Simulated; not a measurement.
# Bands by layer and vacuum level of the (110) face of CSO (12-atom slab), part 4 of 4

Aim: the bands that angle-resolved photoemission would see on the (110) face of CSO (12-atom slab), and the vacuum level.

DFT, LDA, plane-wave PAW, default files, scalar-relativistic.

So far, gap on the k-mesh (eV): step 2 (the crystal that the slab is cut from) 4.78.

## 5. Before relaxation

The unrelaxed cell shows how much of the result comes from relaxation.

input.yaml

```yaml
crystal:
  lattice:
    - [7.8716731314, 0.0, 0.0]
    - [-11.0272502627, 2.9332773569, 0.0]
    - [0.0, 0.0, 23.8819670768]
  atoms:
    - { symbol: C, position: [0.393109, 0.595406, 0.706891816] }
    - { symbol: O, position: [0.974479, 0.982986, 0.706891816] }
    - { symbol: S, position: [0.623012, 0.082008, 0.706891816] }
    - { symbol: O, position: [0.974479, 0.482986, 0.568963939] }
    - { symbol: S, position: [0.623012, 0.582008, 0.568963939] }
    - { symbol: C, position: [0.393109, 0.095406, 0.568963939] }
    - { symbol: C, position: [0.393109, 0.595406, 0.431036061] }
    - { symbol: S, position: [0.623012, 0.082008, 0.431036061] }
    - { symbol: O, position: [0.974479, 0.982986, 0.431036061] }
    - { symbol: O, position: [0.974479, 0.482986, 0.293108184] }
    - { symbol: S, position: [0.623012, 0.582008, 0.293108184] }
    - { symbol: C, position: [0.393109, 0.095406, 0.293108184] }
kpoints:
  mp_grid: { grid: [12, 10, 1] }
scf:
  occupations: { method: fermi_dirac, width: 0.02 }
  n_extra_bands: 17
hamiltonian:
  xc: lda
  pseudopotentials: { kind: paw }
output:
  forces: true
  write_potential: true
  volumetric_format: []
  efg: { contact_densities: true }
  dos:
    projected: true
    de: 0.05
    e_range: [-30, 12]
    method: { smearing: { sigma: 0.12, scheme: gaussian } }
  eigenstates:
    kpoints:
      - [0.5, 0.0, 0.0]
      - [0.45, 0.0, 0.0]
      - [0.4, 0.0, 0.0]
      - [0.35, 0.0, 0.0]
      - [0.3, 0.0, 0.0]
      - [0.25, 0.0, 0.0]
      # [... 28 more points ...]
      - [0.25, -0.25, 0.0]
      - [0.375, -0.375, 0.0]
    e_range: [-8.0, 6.0]
    unfold:
      supercell_matrix: [[1, 0, 0], [0, 1, 0], [0, 0, 1]]
      layers:
        axis: 3
        edges: [0.125618, 0.362072, 0.431035, 0.568965, 0.637927, 0.874381]
```

Run with:

```bash
$ dft run input.yaml --threads 4 --pin off --max-ram 8192MiB --backend cpu --events-out ev --progress --plain --runs-dir out
```

Numbers of over 12 decimals in the logs are rounded to 6 here.

What it wrote:

```text
[...]
Crystal: 12 atoms, lattice volume = 551.430 Å³
Basis set: ecut = 420 eV, 10757 PW (Γ), FFT grids on a1+a2, −2a1−a2, a3
Bands: 49, of which v1, the nominal top of the filled ones, is band 32 counted from 1 (31 counted from 0)
Symmetry: 2 space group operations
[...]
k-points: 62 of 120 (time reversal used)
[...]
SCF iter   1: F=—  HF=-6664.651601 eV  |F-HF|=—  |Δ(HF+E_count)|=         —  Δρ=4.65e-3  dr2=1.52e-1  ethr=1.77e-3  ⟨swp⟩=8.7  Hψ=15723  notcnv=0  defer=17
[...]
SCF iter   9: F=-6664.622422 eV  HF=-6664.622422 eV  |F-HF|=3.35e-9  |Δ(HF+E_count)|=   4.17e-8  Δρ=1.69e-6  dr2=1.61e-8  ethr=1.56e-10  ⟨swp⟩=18.0  Hψ=22942  notcnv=0
SCF 1 converged in 9 iterations: F = -6664.622422 eV  dr2 = 1.61e-8
[...]
SCF converged after 9 iterations
Free energy (F): -6664.622422 eV
[...]
Internal energy: -6664.622422 eV  (E = F + TS)
E sigma→0 (E₀):  -6664.622422 eV
Fermi energy:    -2.018931 eV
[...]
--- Forces (eV/Å), atoms counted from 1 ---
  atom   1  C      0.32312190     1.21929337    -0.04735661
  atom   2  O     -0.37174961    -1.38078226    -0.01674050
  atom   3  S      0.04860655     0.16139589    -0.06289460
  atom   4  O     -0.36942866    -1.38849606     0.00002803
  atom   5  S      0.03334763     0.12601065     0.00025278
  atom   6  C      0.33609428     1.26257111     0.00012314
  atom   7  C      0.33609428     1.26257111    -0.00012314
  atom   8  S      0.03334763     0.12601065    -0.00025278
  atom   9  O     -0.36942866    -1.38849606    -0.00002803
  atom  10  O     -0.37174961    -1.38078226     0.01674050
  atom  11  S      0.04860655     0.16139589     0.06289460
  atom  12  C      0.32312190     1.21929337     0.04735661
  max |Σ_I F_I| component: 1.58e-5 eV/Å
[...]
atom   1  C  V_zz =    -3.316928   η = 0.0046   by run symmetry: allowed
            electrostatic potential = -401.768318 V   contact ρ = 853.039212 e/Å³
  atom   2  O  V_zz =    +3.551306   η = 0.0197   by run symmetry: allowed
            electrostatic potential = -609.963837 V   contact ρ = 2127.283324 e/Å³
  atom   3  S  V_zz =   +15.551951   η = 0.0112   by run symmetry: allowed
            electrostatic potential = -1622.754041 V   contact ρ = 19606.899993 e/Å³
  atom   4  O  V_zz =    +3.516643   η = 0.0004   by run symmetry: allowed
            electrostatic potential = -609.959243 V   contact ρ = 2127.319020 e/Å³
  atom   5  S  V_zz =   +15.456988   η = 0.0001   by run symmetry: allowed
            electrostatic potential = -1622.738257 V   contact ρ = 19606.942072 e/Å³
  atom   6  C  V_zz =    -3.327626   η = 0.0002   by run symmetry: allowed
            electrostatic potential = -401.763062 V   contact ρ = 853.043291 e/Å³
  atom   7  C  V_zz =    -3.327626   η = 0.0002   by run symmetry: allowed
            electrostatic potential = -401.763062 V   contact ρ = 853.043291 e/Å³
  atom   8  S  V_zz =   +15.456988   η = 0.0001   by run symmetry: allowed
            electrostatic potential = -1622.738257 V   contact ρ = 19606.942072 e/Å³
  atom   9  O  V_zz =    +3.516643   η = 0.0004   by run symmetry: allowed
            electrostatic potential = -609.959243 V   contact ρ = 2127.319020 e/Å³
  atom  10  O  V_zz =    +3.551306   η = 0.0197   by run symmetry: allowed
            electrostatic potential = -609.963837 V   contact ρ = 2127.283324 e/Å³
  atom  11  S  V_zz =   +15.551951   η = 0.0112   by run symmetry: allowed
            electrostatic potential = -1622.754041 V   contact ρ = 19606.899993 e/Å³
  atom  12  C  V_zz =    -3.316928   η = 0.0046   by run symmetry: allowed
            electrostatic potential = -401.768318 V   contact ρ = 853.039212 e/Å³
--- Band table (eV; the first three rows and the last of 62) ---
  k-point 0: bands = [... 28 lower, -4.5657, -4.5644, -4.5613, -4.5593, 0.4094, 0.4384, 0.4583, 0.4665, ... 13 higher]
  k-point 1: bands = [... 28 lower, -4.5875, -4.5769, -4.5466, -4.5429, 0.4827, 0.4996, 0.5890, 0.5894, ... 13 higher]
  k-point 2: bands = [... 28 lower, -4.6495, -4.6183, -4.5703, -4.5473, 0.6562, 0.6894, 0.8010, 0.8267, ... 13 higher]
  k-point 61: bands = [... 28 lower, -4.5190, -4.5190, -4.4494, -4.4494, 0.6042, 0.6042, 0.6583, 0.6583, ... 13 higher]
```

Elapsed: 49 s, on 4 threads of Intel Xeon at 2.60GHz (Ice Lake), shared host; peak memory 1.8 GiB.

Numbers from this step:

| Item | Value |
| --- | --- |
| free energy | -6664.6224 eV |
| Fermi energy | -2.019 eV |
| gap on the k-mesh | 4.840 eV |
| share of occupied states in no projected shell | 0.0101 of the occupied states in the window |
| ionisation potential, upper face | 7.475 eV |
| upper vacuum level less the lowest empty level (Kohn–Sham affinity) | 2.635 eV |
| ionisation potential, lower face | 7.475 eV |

A(k,E), total over k along the path and E. Zero: valence-band maximum.

Ten even steps from '_' (0.1 eV⁻¹) to '@' (15.2 eV⁻¹), each cell a mean:
```
__..----__............__::::....::::____::--..__............
____________........__________....______________..........__
--..______..........::..____________--::______..........__..
==******##****++++************++++**++++****##******++++****
____....______::--..____......::::..____......____..--::..__
____________________________________________________________
____________________________________________________________
____________________________________________________________
____________________________________________________________
____________________________________________________________
____________________________________________________________
____________________________________________________________
::::==++======++++==----++====++++--::::==++++====++++++====
++++--::--====--::--====----------++++++==----====--::------
____________________________________________________________
____________________________________________________________
____________________________________________________________
____________________________________________________________
____________________________________________________________
::--====::::--****==::::======++++--::::--==--::--++****==--
@@@@####@@@@%%**++##@@@@%%##%%####%%@@@@%%##@@@@@@**++**##%%
____________________________________________________________
```
Columns: k along the path (Å⁻¹) from 0 to 5.81 (not evenly spaced); rows upwards: E (eV) from -5.27 to 7.15.

Peaks of A(k,E) at the labelled points: for each region the eleven nearest the zero at most, each over 6 % of that point's highest, and the highest may be left out; weight and spread sum the levels within three half widths or 0.3 eV, so near peaks share levels. Peaks of the spectral function, the first 40 of 105 rows:

```csv
point,weight on,E (eV),A (1/eV),weight near the peak,rms spread of levels (eV)
"(½,0)",total,-4.41,20.47,12,0.154
"(½,0)",total,-0.43,20.46,7,0.11
"(½,0)",total,-0.13,7.41,6,0.159
"(½,0)",total,5.09,5.569,2,0.08
"(½,0)",total,5.25,6.564,4,0.159
"(½,0)",total,5.59,16.06,6,0.075
"(½,0)",top,-4.35,5.598,2.869,0.137
"(½,0)",top,-0.43,4.848,1.853,0.119
"(½,0)",top,-0.15,2.215,1.837,0.144
"(½,0)",top,5.25,1.991,1.005,0.136
"(½,0)",top,5.59,4.021,1.514,0.075
"(½,0)",middle,-4.43,5.476,3,0.161
"(½,0)",middle,-4.27,4.076,2.489,0.119
"(½,0)",middle,-0.43,5.394,1.644,0.091
"(½,0)",middle,-0.03,1.838,0.636,0.111
"(½,0)",middle,5.09,1.762,0.51,0.072
"(½,0)",middle,5.25,1.26,0.997,0.178
"(½,0)",middle,5.61,4.056,1.49,0.074
Γ,total,-4.17,22.65,11,0.132
Γ,total,-4.03,19.62,10,0.1
Γ,total,-0.13,29.01,8,0.026
Γ,total,4.91,22.86,8,0.097
Γ,total,5.51,4.826,1,0
Γ,total,5.99,4.441,1,0
Γ,total,6.55,4.445,1,0
Γ,total,6.89,4.474,1,0
Γ,top,-4.17,5.707,2.862,0.14
Γ,top,-4.03,4.923,2.521,0.102
Γ,top,-0.13,7.359,2,0.024
Γ,top,4.93,5.639,1.986,0.086
Γ,top,5.51,1.259,0.26,0
Γ,top,5.99,1.627,0.38,0
Γ,top,6.55,1.187,0.274,0
Γ,top,6.89,0.508,0.092,0
Γ,middle,-4.55,2.003,0.661,0.104
Γ,middle,-4.17,5.646,2.639,0.122
Γ,middle,-0.13,7.14,2,0.028
Γ,middle,4.91,5.819,2.012,0.105
Γ,middle,5.15,2.019,2.012,0.105
Γ,middle,5.51,1.2,0.254,0
```

From the valence-band maximum. Table of planar mean, electrostatic potential by z:

| z (Å) | planar mean, electrostatic potential (eV) |
| --- | --- |
| 0 | 7.48 |
| 1 | 7.47 |
| 2 | 7.47 |
| 3 | 7.47 |
| 4 | 7.47 |
| 5 | 7.43 |
| 6 | 6.20 |
| 7 | -4.35 |
| 8 | 6.22 |
| 9 | 7.01 |
| 10 | -2.30 |
| 11 | 4.03 |
| 12 | 7.24 |
| 13 | 2.41 |
| 14 | -0.531 |
| 15 | 7.15 |
| 16 | 5.61 |
| 17 | -3.99 |
| 18 | 6.61 |
| 19 | 7.44 |
| 20 | 7.47 |
| 21 | 7.47 |
| 22 | 7.47 |
| 23 | 7.48 |

Levels are drawn here with a half width of 0.08 eV, so heights of A(k,E) don't compare between steps with other widths.

The two runs compared:

| quantity | this run | base run | difference |
| --- | --- | --- | --- |
| ionisation potential, upper face (eV) | 7.4749 | 7.3694 | 0.106 |
| upper vacuum level less the lowest empty level (Kohn–Sham affinity) (eV) | 2.6349 | 2.67 | -0.0351 |
| gap on the k-mesh (eV) | 4.8401 | 4.6995 | 0.141 |

One result that differs is the gap on the k-mesh, 4.84 eV against 4.70 eV.

## 6. Outcome

| Item | Value |
| --- | --- |
| ionisation potential | 7.37 eV |
| electron affinity (Kohn–Sham) | 2.67 eV |

In words: The valence top of the (110) face of CSO (12-atom slab) lies 7.37 eV below the vacuum and the lowest empty level 2.67 eV. The gap on the path is indirect, from (0,½) to a point between (½,½) and Γ. These regions are too coarse for a count of the upper face's surface states. At 1486.7 eV the valence spectrum has its highest listed peaks within 13 eV at 0.2 eV (S 3p), 4.2 eV (S 3s) and 6.3 eV (O 2s), and the deeper S 3s line at 13.3 eV is higher still. The shell named is the one with most of the intensity, cross sections included, not always the one with most states there. In the main run, from 1486.7 eV towards hard X-rays the S 3s share grows by 20 points, as its cross section falls more slowly with photon energy than those of the shells it gains on. With the starting positions, the ionisation potential moves from 7.37 to 7.47 eV. The structure comes from a computed Materials Project entry, not from a measurement. The slab's own atoms span 8.5 Å, so bulk bands appear as a few quantum-well levels, and states of the two faces can mix. The affinity uses the Kohn–Sham gap, which is too small, so the true affinity is lower and the true ionisation potential usually higher.

[Logs are printed without paths, hosts, clocks, repeated set-up lines and the standing remarks that a program may print on its own settings, such as how far it seeks lower states.]

[Hosts, paths, dates, database ids (printed as entryN), source tags and the programs' standing remarks are cut or masked in the printed files.]

[Maps of the electrostatic potential energy from the program leave out the sawtooth potential of an applied field or a dipole correction, so their vacuum need not be flat; work functions include it.]
